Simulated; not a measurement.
# H_F in MgF2 (P4_2/mnm), charge +1, part 2 of 3

How does the lattice of MgF2 (P4_2/mnm) respond to H_F at charge +1, and which states lie at the filling edge? The model is a cell of 72 host atoms with 1 F taken out and 1 H put in.

Plane-wave PAW DFT, PBEsol and r2SCAN; relaxation and single points of a defect supercell at fixed charge in a uniform background.

So far: Set-up; Geometry, PBEsol.

### Step 2. Geometry, PBEsol (continued)

Level of this step: plane-wave PAW DFT, PBEsol; relaxation of all atoms of a defect supercell at fixed charge in a uniform background; PAW set soft_1.

Step by step:

```
step  energy less that of the first step (eV)  largest force component (eV/Å)
   1                                   0.0000                          1.8780
   2                                  -0.8915                          1.4444
   3                                  -1.6162                          0.9014
   4                                  -1.7792                          0.1612
   5                                  -1.8243                          0.1230
   6                                  -1.8559                          0.0673
   7                                  -1.8643                          0.0418
   8                                  -1.8664                          0.0122
   9                                  -1.8664                          0.0122
```

The atoms that moved most (Å, from the sites as typed, ahead of the random displacement, the mean shift of all atoms taken out):

```
atom      dx      dy      dz  length
 H28  -0.681  -0.566   0.003   0.886
Mg25  -0.141   0.190   0.000   0.237
Mg68   0.135  -0.108   0.134   0.219
Mg62   0.134  -0.108  -0.134   0.218
 F30  -0.071   0.098   0.000   0.121
 F54   0.054  -0.035   0.091   0.112
 F42   0.054  -0.034  -0.091   0.111
 F48  -0.059   0.086   0.000   0.104
```

The largest force component ends at 0.0122 eV/Å, within the tolerance of 0.02 eV/Å. The energy fell by 1.87 eV, counted from the randomly displaced start.

Neighbours of H28 at the end:

```
atom  distance (Å)
 F15         2.279
  F9         2.283
Mg25         2.332
 F35         2.397
 F29         2.400
Mg68         2.440
Mg62         2.444
 F12         2.458
```

### Step 3. Single point on the relaxed structure

Defect states can disperse in a cell of this size, so the energy is taken again at a 2×2×2 shifted mesh, on the relaxed structure. This run also reports how far each state near the gap is spread, and the spin density at the nuclei.

The sampling is now a 2×2×2 shifted mesh.

Input file qp1_M1.point/input.yaml:

```yaml
crystal:
  checkpoint: "../qp1_M1.relax.run"
  host: checkpoint
total_charge: 1
basis:
  ecutwfc: 420
  xc_grid: 2
hamiltonian:
  xc: pbesol
  pseudopotentials: { kind: paw, paw: { folder: soft_1 }, xc_functional: pbe }
kpoints:
  mp_grid: { grid: [2, 2, 2], shift: [0.5, 0.5, 0.5] }
magnetization:
  spin_polarized: true
  initial_magnetization: 1
  spin_locking: { lock_magnetization: hard }
scf:
  occupations: { method: fermi_dirac, width: 0.01 }
  max_iter: 60
output:
  forces: true
  eigenvalues: true
  charged_corrections:
    epsilon: [2.03, 2.03, 2.06]
    static_epsilon: [5.73, 5.73, 4.84]
    defect_position: [0.401731, 0.598269, 0.5]
  eigenstates: { localisation: true }
  populations: true
  efg: {}
  band_densities: [{ bands: [v1, v1] }, { bands: [c1, c1] }]
  write_density: true
  write_potential: true
  volumetric_format: npy
checkpoint:
  read: "../qp1_M1.relax.run"
  write: "../qp1_M1.point.run"
  compress: false
  write_wavefunctions: false
  write_every: 100000
```

The run is started by

```sh
> dft run input.yaml --threads 4 --pin off --max-ram 7536MiB --backend cpu --events-out ev --progress --plain --runs-dir out
```

Numbers of over 12 decimals in the logs are rounded to 6 here.

The program printed:

```text
[...]
crystal.checkpoint: the structure is that of <dir>, a `relax` run, at its step 9: its result, under pbesol at a charge of 1 e; 72 atoms read, 0 with a starting moment; crystal.structure_sha256 for this input is
[...]
Crystal: 72 atoms, lattice volume = 791.292 Å³
Basis set: ecut = 420 eV, 15483 PW (Γ), exchange–correlation on 128×128×128 points (8 copies of the dense FFT grid, shifted against one another)
Bands: 357, of which v1, the nominal top of the filled ones, is band 285 counted from 1 (284 counted from 0)
Symmetry: 1 space group operations
[...]
k-points: 4 of 8 (time reversal used)
[...]
Starting moments: Σ|m| = 1 μB on 72 of 72 sites; this step starts from the density that it was given
[...]
SCF iter   3: F=-83647.563184 eV  HF=-83647.563184 eV  |F-HF|=3.17e-9  |Δ(HF+E_count)|=   1.02e-6  Δρ=8.29e-7 (↑8.29e-7 ↓7.68e-7)  dr2=1.03e-8  dr2_m=1.07e-9  M=1.000 μB ∫|m|=1.037 μB  ethr=1.76e-11  ⟨swp⟩=8.9  Hψ=18310  notcnv=0
SCF 1 converged in 3 iterations: F = -83647.563184 eV  dr2 = 1.03e-8
[...]
SCF converged after 3 iterations
Magnetization: 1.0000 μB (285.0000 up, 284.0000 down)
Absolute magnetization: 1.0359 μB (∫|ρ↑−ρ↓|, with the PAW one-centre terms)
[...]
Per-site moments (μB) at R_I (Å): [(0.000264083, 0.819611), (8.587030780505848e-6, 0.819457), (0.000221035, 0.819643), [... 69 left out ...]
Free energy (F): -83647.563184 eV
[...]
Internal energy: -83647.563184 eV  (E = F + TS)
E sigma→0 (E₀):  -83647.563184 eV
Fermi energy:    4.075377 (↑ 6.153951, ↓ 3.776875) eV
[...]
--- Forces (eV/Å), atoms counted from 1 ---
  atom   1  Mg    -0.00093816     0.00036098    -0.00001698
  atom   2  Mg    -0.00301128     0.00280219    -0.00045719
  [... 12 atoms left out ...]
  atom  15  F      0.00408889    -0.00254888    -0.00182191
  [... 9 atoms left out ...]
  atom  25  Mg    -0.01207449     0.00980740     0.00103590
  [... 1 atom left out ...]
  atom  27  F     -0.00146798    -0.00064012    -0.00000072
  atom  28  H     -0.00741585     0.00735122    -0.00053231
  atom  29  F     -0.00190245     0.00231382    -0.00000472
  [... 3 atoms left out ...]
  atom  33  F     -0.00089929    -0.00046521    -0.00009376
  [... 1 atom left out ...]
  atom  35  F     -0.00132940     0.00243784    -0.00209609
  [... 12 atoms left out ...]
  atom  48  F      0.00018284     0.00065845    -0.00011050
  [... 13 atoms left out ...]
  atom  62  Mg     0.00831625    -0.00247112    -0.01090278
  [... 5 atoms left out ...]
  atom  68  Mg     0.00665157    -0.00357480     0.01100626
  [... 4 atoms left out ...]
  max |Σ_I F_I| component: 1.28e-5 eV/Å
--- PAW observables at the nuclei: V_zz in 10²¹ V/m², potentials from the cell's mean, atoms counted from 1 ---
  [... 28 lines on atoms farther from the defect left out ...]
  atom  15  F  V_zz =    -5.231027   η = 0.4657   by run symmetry: allowed
            electrostatic potential = -735.210379 V   contact ρ = 3115.131330 e/Å³   contact ρ_s (e/Å³): all electrons +0.208091, valence +0.281264
  [... 18 lines on atoms farther from the defect left out ...]
  atom  25  Mg V_zz =    +1.085677   η = 0.9644   by run symmetry: allowed
[...]
atom  27  F  V_zz =    -4.436769   η = 0.3599   by run symmetry: allowed
[...]
atom  28  H  V_zz =    +0.125706   η = 0.0120   by run symmetry: allowed
[...]
atom  29  F  V_zz =    -4.162516   η = 0.4225   by run symmetry: allowed
[...]
atom  33  F  V_zz =    -4.436830   η = 0.3598   by run symmetry: allowed
[...]
atom  35  F  V_zz =    -4.158267   η = 0.4223   by run symmetry: allowed
[...]
atom  48  F  V_zz =    -6.396504   η = 0.3014   by run symmetry: allowed
[...]
atom  62  Mg V_zz =    +1.760051   η = 0.0281   by run symmetry: allowed
[...]
atom  68  Mg V_zz =    +1.756490   η = 0.0295   by run symmetry: allowed
[...]
F Makov-Payne    = n/a  (the rows are of the electrons' constant alone; dft place-levels tells what screens the charge)
[...]
--- Band table (eV; the first three rows and the last of 8) ---
[...]
[... further k-points left out ...]
--- Löwdin populations: 72 sites ---
  site symbol       q [e]    m [muB]
     0     Mg      8.3423     0.0003
     1     Mg      8.3415     0.0000
  [... 12 atoms left out ...]
    14      F      7.7552     0.0303
  [... 9 atoms left out ...]
    24     Mg      8.3451     0.0119
  [... 1 atom left out ...]
    26      F      7.7724     0.0032
    27      H      1.0310     0.7970
    28      F      7.7598     0.0245
  [... 3 atoms left out ...]
    32      F      7.7724     0.0032
  [... 1 atom left out ...]
    34      F      7.7597     0.0247
  [... 12 atoms left out ...]
    47      F      7.7657     0.0112
  [... 13 atoms left out ...]
    61     Mg      8.3438     0.0105
  [... 5 atoms left out ...]
    67     Mg      8.3439     0.0106
  [... 4 atoms left out ...]
  spilling = 0.004296 (of n_electrons = 569.000000)
--- Band densities, each state counted as filled ---
  window                                       electrons  max residual (eV)  cut levels
  bands: [v1, v1]                    1.000000 + 1.000000             1.2e-4           0
  bands: [c1, c1]                    1.000000 + 1.000000             3.0e-5           0
```

The job ended after 4.5 min (4 threads of Arm Neoverse N1, shared host; peak memory 5.2 GiB; 18 min of CPU time).

The column dr2 measures how far the density is from self-consistency, as an energy; F and HF (Harris–Foulkes) agree once it is small.

Under PBEsol at a 2×2×2 shifted mesh the largest force component on this structure is 0.01 eV/Å.

States next to the filling edge at the first k-point, on the run's own zero (eigenstates.tsv). The participation number counts the atoms that a state is spread over, of 72; bands count from 0.

```
spin  band  energy (eV)  occupation  participation  largest share on  share
down   278        1.790        1.00           31.8               F59   0.07
down   279        1.817        1.00           27.6               F17   0.09
down   280        1.879        1.00           26.7               F46   0.09
down   281        1.887        1.00           20.1                F6   0.09
down   282        1.906        1.00           20.7               F41   0.08
down   283        2.081        1.00           36.2               F57   0.05
down   284        5.471        0.00            2.3               H28   0.66
down   285        9.726        0.00           69.1               H28   0.03
down   286       10.657        0.00           53.6               F48   0.05
down   287       10.749        0.00           52.0               F22   0.04
down   288       11.123        0.00           49.1               H28   0.05
  up   279        1.815        1.00           27.0               F17   0.10
  up   280        1.876        1.00           25.7               F46   0.09
  up   281        1.885        1.00           20.2               F39   0.09
  up   282        1.904        1.00           20.6               F41   0.08
  up   283        2.075        1.00           35.6               F57   0.05
  up   284        2.679        1.00            3.2               H28   0.53
  up   285        9.624        0.00           64.7               H28   0.04
  up   286       10.525        0.00           29.5               H28   0.11
  up   287       10.638        0.00           46.0               H28   0.06
  up   288       10.908        0.00           39.3               H28   0.08
  up   289       11.365        0.00           43.9               H28   0.07
```

Under PBEsol at the first k-point of a 2×2×2 shifted mesh, the highest filled state is spin up, spread over 3 of 72 atoms, and the lowest empty one, 2.79 eV above it, is spin down, spread over 2 of 72 atoms.

Valence electrons by atom (Löwdin), nearest atoms first, with the excess over far atoms of the same element, which can also hold differences between inequivalent host sites (the log counts sites from 0):

```
atom  distance from the centre (Å)  electrons  excess
 H28                          0.89      1.031       -
Mg68                          2.21      8.344   0.002
Mg62                          2.22      8.344   0.002
Mg25                          2.23      8.345   0.003
 F48                          2.48      7.766  -0.009
 F35                          2.74      7.760  -0.015
 F29                          2.74      7.760  -0.014
 F33                          2.74      7.772  -0.002
```

The largest moments in the atoms' spheres: H28 0.65, F15 0.03, F9 0.03, F35 0.03, F29 0.03, F48 0.01 μB.

Contact couplings A = (2/3) μ0 ge μB gN μN ρs / (2S h), for each element's most abundant magnetic isotope:

```
atom  isotope  distance from the centre (Å)  contact spin density (e/Å³)  A (MHz)
 H28       1H                          0.89                         1.89   1251.9
 F15      19F                          2.76                        0.208    129.7
  F9      19F                          2.76                        0.205    128.1
 F35      19F                          2.74                        0.144     89.7
 F29      19F                          2.74                        0.143     88.9
 F48      19F                          2.48                       0.0766     47.7
 F12      19F                          3.34                       0.0415     25.9
 F33      19F                          2.74                       0.0138      8.6
 F27      19F                          2.74                       0.0136      8.5
 F71      19F                          2.77                      0.00896      5.6
```

Spin density in the ab plane at fractional z = 0.500, through the centre, with atoms of Mg and F and H within 0.45 Å of it.

Ten even steps from '0' (-0.01 × 1e-1 e/Å³) to '9' (8.15 × 1e-1 e/Å³), each cell a mean:
```
00000000000000000000000000
00000000000000000000000000
00000000000000000000000000
00000000000000000000000000
00000000000000000000000000
00000000000000000000000000
00000000000000000000000000
00000000000000000000000000
00000000110000000000000000
00000001331000000000000000
00000003982000000000000000
00000002762000000000000000
00000000110000000000000000
00000000000000000000000000
00000000000000000000000000
00000000000000000000000000
00000000000000000000000000
00000000000000000000000000
00000000000000000000000000
00000000000000000000000000
00000000000000000000000000
00000000000000000000000000
00000000000000000000000000
00000000000000000000000000
```
Columns run along a (9.3 Å), rows up along b (9.3 Å). Atoms in or near the plane, at fractional coordinates: Mg at (0.25, 0.25), F at (0.40, 0.10), F at (0.10, 0.40), Mg at (0.23, 0.77), H at (0.33, 0.54), F at (0.09, 0.91), Mg at (0.75, 0.25), F at (0.90, 0.10), F at (0.59, 0.41), Mg at (0.75, 0.75), F at (0.90, 0.60), F at (0.60, 0.90).

Valence density in the ab plane at fractional z = 0.500, through the centre, with atoms of Mg and F and H within 0.45 Å of it. It is the smooth field of the valence electrons, not physical close to the nuclei.

Ten steps, logarithmic in the rise over the least value, from '_' (0 e/Å³) to '@' (23 e/Å³), each cell a mean:
```
::==++++::________________..--++==::..______________
--**%%##==..______________::++%%##++::____________..
--**####==..______________::++%%##++::______________
..--====::----::__________..--++++--......__________
__......--##@@**::__________....::..==##**::________
________--%%@@##::________________..##@@@@==________
________..++##++..________________..++%%%%--......__
__________....______________________..----..--==--::
..________________________________________::++##**==
..____________......______________________--**%%##==
..____________..----..____________________::==****--
........______..::::..______..::....________::::::..
..--++==::..____....______::==++++::________________
::++####==..____________..--**%%##==..______________
::**%%##++..______________--**%%##==..______________
..--++++--......__________..--++==::......__________
__..::::..==**++::__________........==##**::________
________..##@@%%==________________::##@@@@==________
________..**@@%%==....____________..**%%%%--......__
__________::==--::::----..__________..--::::--==--..
..____________..::++##**--..____________..--**##**--
..____________..--**%%##==..____________..--##%%##==
..______________::++****--..______________::==**++--
....::..________..::--::..........__________..::::..
```
Columns run along a (9.3 Å), rows up along b (9.3 Å). Atoms in or near the plane, at fractional coordinates: Mg at (0.25, 0.25), F at (0.40, 0.10), F at (0.10, 0.40), Mg at (0.23, 0.77), H at (0.33, 0.54), F at (0.09, 0.91), Mg at (0.75, 0.25), F at (0.90, 0.10), F at (0.59, 0.41), Mg at (0.75, 0.75), F at (0.90, 0.60), F at (0.60, 0.90).

Electrostatic potential energy in the ab plane at fractional z = 0.500, through the centre, with atoms of Mg and F and H within 0.45 Å of it. With pseudopotentials it is smooth inside the atoms' cores, unlike the true potential.

Ten even steps from '0' (-58 eV) to '9' (11 eV), each cell a mean:
```
96569999999999866999999999
83237999999999523699999999
84237889999999522699999999
98678656899999866887789999
99986001699999999841268999
99985000689999999710048999
99987314789999999730058999
99998778899999999875688789
99999999999999999998885347
99999999889999999999984226
99999997458999999999996458
99999998569999999999999999
98679999999999756999999999
95236999999998423799999999
95226999999998423799999999
98568878899999867887789999
99998423689999999841268999
99997100489999999610048999
99997200589999999720058999
99998645888899999875688789
99999988853489999998984348
99999999842379999999984237
99999999964589999999996458
99999999999999999999999999
```
Columns run along a (9.3 Å; values clipped at the 3rd and 97th percentile), rows up along b (9.3 Å). Atoms in or near the plane, at fractional coordinates: Mg at (0.25, 0.25), F at (0.40, 0.10), F at (0.10, 0.40), Mg at (0.23, 0.77), H at (0.33, 0.54), F at (0.09, 0.91), Mg at (0.75, 0.25), F at (0.90, 0.10), F at (0.59, 0.41), Mg at (0.75, 0.75), F at (0.90, 0.60), F at (0.60, 0.90).

(Continued in part 3 of 3.)

[Logs are printed without paths, hosts, clocks, repeated set-up lines and the standing remarks that a program may print on its own settings, such as how far it seeks lower states.]

[Hosts, paths, dates, database ids (printed as entryN), source tags and the programs' standing remarks are cut or masked in the printed files.]

[A defect's name tells the site on which it was built; relaxed atoms can leave that site.]

[For some hosts the program warned that the k-mesh of the response run may be too coarse for force constants and the static dielectric constant; such warnings are not shown here.]
